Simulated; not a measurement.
# Cost against accuracy in the optics of MgVOF2 (model structure), part 2 of 2

Aim: to see which settings the spectrum of MgVOF2 (model structure) depends on, and what each costs. The cell was made here by substitution or stacking, whether or not such a phase is known.

DFT, PBE, plane-wave PAW, default files, scalar-relativistic, independent-particle optical response without local fields.

So far. Step 5 (Uniaxial strain, x +6.0 %): The strongest peak, at 7.05 eV before, now lies at 6.17 eV, at about the same cost.

## Step 7: Coarser mesh, 8×6×1

The spectrum is a sum over the zone, so the mesh is the first thing to converge.

Input file input.yaml:

```yaml
crystal:
  lattice:
    - [3.3992398194, 0.0, 0.0]
    - [0.0, 3.9943476858, 0.0]
    - [0.0, 0.0, 29.4324450212]
  atoms:
    - { symbol: V, position: [0.4994248713, 0.0, 0.362545738], spin: 2.0 }
    - { symbol: Mg, position: [-0.0004477451, 0.5, 0.303529313] }
    - { symbol: F, position: [0.4993281226, 0.5, 0.3648537318] }
    - { symbol: F, position: [0.4996325338, 0.5, 0.2732908115] }
    - { symbol: O, position: [-0.0005772926, 0.0, 0.3310326539] }
  periodic: [true, true, false]
magnetization:
  spin_polarized: true
kpoints:
  mp_grid: { grid: [10, 9, 1] }
scf:
  occupations: { method: fermi_dirac, width: 0.1 }
hamiltonian:
  xc: pbe
  pseudopotentials: { kind: paw }
output:
  optics:
    e_range: [0, 20]
    de: 0.05
    sigma: 0.1
    drude_damping: 0.05
    nscf_kmesh: { grid: [8, 6, 1] }
    bands: { spectra_wanted_up_to: 20 }
```

On the command line:

```console
$ dft run input.yaml --threads 4 --pin off --max-ram 8192MiB --backend cpu --events-out ev --progress --plain --runs-dir out
```

Numbers of over 12 decimals in the logs are rounded to 6 here.

The program printed:

```text
[...]
Crystal: 5 atoms, lattice volume = 399.626 Å³
Basis set: ecut = 420 eV, 7869 PW (Γ)
Bands: 28, of which v1, the nominal top of the filled ones, is band 22 counted from 1 (21 counted from 0)
[...]
k-points: 30 of 90 (time reversal used)
[...]
SCF 1 converged in 14 iterations: F = -7024.367420 eV  dr2 = 1.55e-12
[...]
SCF converged after 14 iterations
Magnetization: 2.9998 μB (22.9999 up, 20.0001 down)
[...]
Free energy (F): -7024.367420 eV
[...]
Fermi energy:    -3.628152 eV
[...]
(head of the table of spectra)
# intraband_term = drude
# n_periodic_directions = 2
[...]
# eps1_interband_at_0_completed(xx yy zz) = 27.273348 2.753673 1.435936
# k_sum = mesh_cells
# eps2_relative_error = 0.0030
# drude_weight_relative_error = 0.0131
# eps1_interband_at_0_relative_error = 0.0077
# f_sum_interband_n_eff(xx yy zz) = 20.406062 20.501270 20.058232
# f_sum_interband_n_eff_momentum_only(xx yy zz) = 15.190997 15.247072 14.896667
# fermi_ev = -3.628145
# fermi_mp_grid = 8 6 1
# fermi_mp_shift = 0 0 0
# occupation_method = fermi_dirac
# smearing_width_ev = 1e-1
# drude_damping_ev = 5e-2
[...]
# drude_plasma_energy_ev(xx yy zz) = 1.142691 0.550734 0.000000
# f_sum_intraband_n_eff(xx yy zz) = 0.378440 0.087907 0.000000
# f_sum_n_eff(xx yy zz) = 20.784503 20.589177 20.058232 of n_electrons = 43.000000
```

The job ended after 2.3 min (4 threads of Intel Xeon 6975P-C (Granite Rapids), shared host; peak memory 2.9 GiB; 8.9 min of CPU time).

Read-outs, printed or worked out from the files:

| Quantity | Value |
| --- | --- |
| absolute magnetization | 3.096 μB |
| site moments | 1.923, 0.001011, 0.02903, 0.005848, -0.02496 μB |
| strongest absorbance peak | 7.051 eV |
| peak absorbance | 8.204 % |
| bands summed | 170 |
| spectra valid up to | 31.09 eV |
| electrons in the f-sum | 20.78 |

The absorbance of the free sheet, E ∥ x has structure finer than the step of the table below, so its rows give means over 0.5 eV, whole bins alone (the curve runs from 0.3 to 20 eV). Peaks (eV: height): base run 2.55: 4.55, 6.60: 8.03, 7.05: 8.20, 9.25: 4.16, 15.30: 5.98, 17.00: 5.18, 19.70: 4.73; coarser mesh, 8×6×1 2.55: 4.55, 6.60: 8.03, 7.05: 8.20, 9.25: 4.16, 15.35: 5.99, 17.00: 5.17, 19.70: 4.72.

The runs together, line E ∥ x. The absorbance of the free sheet, E ∥ x by photon energy; means over each step:

```tsv
photon energy (eV)	base run (%)	coarser mesh, 8×6×1 (%)
1.0	0.797	0.796
1.5	0.412	0.411
2.0	1.22	1.22
2.5	3.30	3.30
3.0	0.870	0.870
3.5	0.472	0.472
4.0	0.386	0.386
4.5	0.320	0.321
5.0	0.333	0.333
5.5	0.456	0.456
6.0	1.67	1.67
6.5	6.23	6.23
7.0	7.17	7.17
7.5	5.73	5.73
8.0	4.98	4.98
8.5	4.01	4.01
9.0	3.42	3.42
9.5	3.88	3.88
10.0	3.54	3.54
10.5	2.95	2.95
11.0	3.33	3.33
11.5	3.01	3.01
12.0	3.06	3.06
12.5	3.16	3.16
13.0	3.56	3.56
13.5	4.05	4.05
14.0	4.47	4.47
14.5	4.76	4.76
15.0	5.19	5.19
15.5	5.64	5.64
16.0	4.22	4.22
16.5	4.22	4.22
17.0	4.91	4.91
17.5	4.27	4.27
18.0	3.60	3.60
18.5	3.83	3.83
19.0	4.21	4.21
19.5	4.38	4.39
```

The strongest peak stays at 7.05 eV, in 28 % of the base run's time.

## Step 8: Biaxial strain, x +6.0 %, y +6.0 %

input.yaml, as its differences from that of step 7:

```diff
@@ -2,4 +2,4 @@
   lattice:
-    - [3.3992398194, 0.0, 0.0]
-    - [0.0, 3.9943476858, 0.0]
+    - [3.6031942085, 0.0, 0.0]
+    - [0.0, 4.234008547, 0.0]
     - [0.0, 0.0, 29.4324450212]
@@ -15,3 +15,3 @@
 kpoints:
-  mp_grid: { grid: [10, 9, 1] }
+  mp_grid: { grid: [10, 8, 1] }
 scf:
@@ -27,3 +27,3 @@
     drude_damping: 0.05
-    nscf_kmesh: { grid: [8, 6, 1] }
+    nscf_kmesh: { grid: [14, 12, 1] }
     bands: { spectra_wanted_up_to: 20 }
```

The program printed:

```text
[...]
Crystal: 5 atoms, lattice volume = 449.020 Å³
Basis set: ecut = 420 eV, 8689 PW (Γ)
Bands: 28, of which v1, the nominal top of the filled ones, is band 22 counted from 1 (21 counted from 0)
[...]
k-points: 30 of 80 (time reversal used)
[...]
SCF 1 converged in 15 iterations: F = -7023.974413 eV  dr2 = 4.68e-13
[...]
SCF converged after 15 iterations
Magnetization: 3.0000 μB (23.0000 up, 20.0000 down)
[...]
Free energy (F): -7023.974413 eV
[...]
Fermi energy:    -3.882071 eV
[...]
(head of the table of spectra)
# intraband_term = drude
# n_periodic_directions = 2
[...]
# eps1_interband_at_0_completed(xx yy zz) = 25.803886 2.522577 1.402428
# k_sum = mesh_cells
# eps2_relative_error = 0.0004
# drude_weight_relative_error = 0.0076
# eps1_interband_at_0_relative_error = 0.0064
# f_sum_interband_n_eff(xx yy zz) = 20.073469 20.092941 19.654693
# f_sum_interband_n_eff_momentum_only(xx yy zz) = 15.114233 15.151676 14.746769
# fermi_ev = -3.885087
# fermi_mp_grid = 14 12 1
# fermi_mp_shift = 0 0 0
# occupation_method = fermi_dirac
# smearing_width_ev = 1e-1
# drude_damping_ev = 5e-2
[...]
# drude_plasma_energy_ev(xx yy zz) = 1.012510 0.365845 0.000000
# f_sum_intraband_n_eff(xx yy zz) = 0.333848 0.043586 0.000000
# f_sum_n_eff(xx yy zz) = 20.407317 20.136527 19.654693 of n_electrons = 43.000000
```

It took 9.2 min on 4 threads; peak memory 5.9 GiB.

Read-outs, printed or worked out from the files:

```
absolute magnetization                              : 3.129 μB
site moments                                        : 2.051, 8.90e-4, 0.01915, 0.005553, -0.04369 μB
strongest absorbance peak                           : 6.056 eV
peak absorbance                                     : 8.148 %
bands summed                                        : 183
spectra valid up to                                 : 30.54 eV
program's estimate of the k-sum error in Im epsilon : 0.04 %
electrons in the f-sum                              : 20.41
```

The atoms keep their fractional positions in the strained cell; they aren't relaxed. Bands touch or overlap by little at this level, so the carriers are few and their weight hangs on smearing, mesh and functional.

The absorbance of the free sheet, E ∥ x has structure finer than the step of the table below, so its rows give means over 0.5 eV, whole bins alone (the curve runs from 0.3 to 20 eV). Peaks (eV: height): base run 2.55: 4.55, 6.60: 8.03, 7.05: 8.20, 9.25: 4.16, 15.30: 5.98, 17.00: 5.18, 19.70: 4.73; biaxial strain, x +6.0 %, y +6.0 % 0.50: 2.21, 2.25: 3.85, 6.05: 8.14, 6.65: 6.63, 14.10: 5.19, 17.65: 4.46.

The runs together, line E ∥ x. Table of absorbance of the free sheet, E ∥ x by photon energy; means over each step:

```tsv
photon energy (eV)	base run (%)	biaxial strain, x +6.0 %, y +6.0 % (%)
1.0	0.797	0.272
1.5	0.412	0.419
2.0	1.22	1.80
2.5	3.30	1.73
3.0	0.870	0.465
3.5	0.472	0.354
4.0	0.386	0.331
4.5	0.320	0.474
5.0	0.333	0.821
5.5	0.456	2.53
6.0	1.67	6.60
6.5	6.23	5.75
7.0	7.17	5.65
7.5	5.73	4.12
8.0	4.98	2.73
8.5	4.01	3.11
9.0	3.42	3.23
9.5	3.88	3.11
10.0	3.54	2.95
10.5	2.95	2.94
11.0	3.33	3.00
11.5	3.01	3.14
12.0	3.06	3.59
12.5	3.16	3.81
13.0	3.56	4.16
13.5	4.05	4.78
14.0	4.47	4.95
14.5	4.76	3.86
15.0	5.19	3.58
15.5	5.64	3.97
16.0	4.22	3.47
16.5	4.22	3.35
17.0	4.91	3.41
17.5	4.27	4.23
18.0	3.60	4.00
18.5	3.83	3.18
19.0	4.21	3.06
19.5	4.38	2.96
```

The strongest peak, at 7.05 eV before, now lies at 6.06 eV, at about the same cost.

## Step 9: Cost and result

Missteps, static runs and runs along another axis are left out of this table.

Times are for 4 threads of Intel Xeon 6975P-C (Granite Rapids), shared host. Results by setting:

```tsv
no.	run	strongest absorbance peak (eV)	time	memory (GiB)
1	spectrum	7.051	8.2 min	5.1
2	uniaxial strain, x +6.0 %	6.169	6.8 min	5.4
3	coarser mesh, 8×6×1	7.051	2.3 min	2.9
4	biaxial strain, x +6.0 %, y +6.0 %	6.056	9.2 min	5.9
```

## Step 10: What came out

```yaml
strongest_absorbance_peak: 7.05 eV
peak_absorbance: 8.20 %
```

In the base run the highest peak of the absorbance, the carriers’ rise at the lowest energies apart, is 8.2 % of normally incident light, at 7.05 eV (E ∥ x, up to 20 eV). The carriers' damping of 0.05 eV is typed, not computed; it shapes the response at the lowest energies. The magnetic state comes from one start and need not be the lowest. In the base run the cell is 29.4 Å high, and the in-plane polarisability is (ε − 1) times that height over 4π; a run in another cell uses its own height. The Fermi-Dirac width of 0.1 eV acts as an electron temperature of 1200 K in the carriers' term. Besides steps told in other documents, this task had 1 step that ran out of time; those not told in a step above aren't shown.

[Logs are printed without paths, hosts, clocks, repeated set-up lines and the standing remarks that a program may print on its own settings, such as how far it seeks lower states.]

[Hosts, paths, dates, database ids (printed as entryN), source tags and the programs' standing remarks are cut or masked in the printed files.]
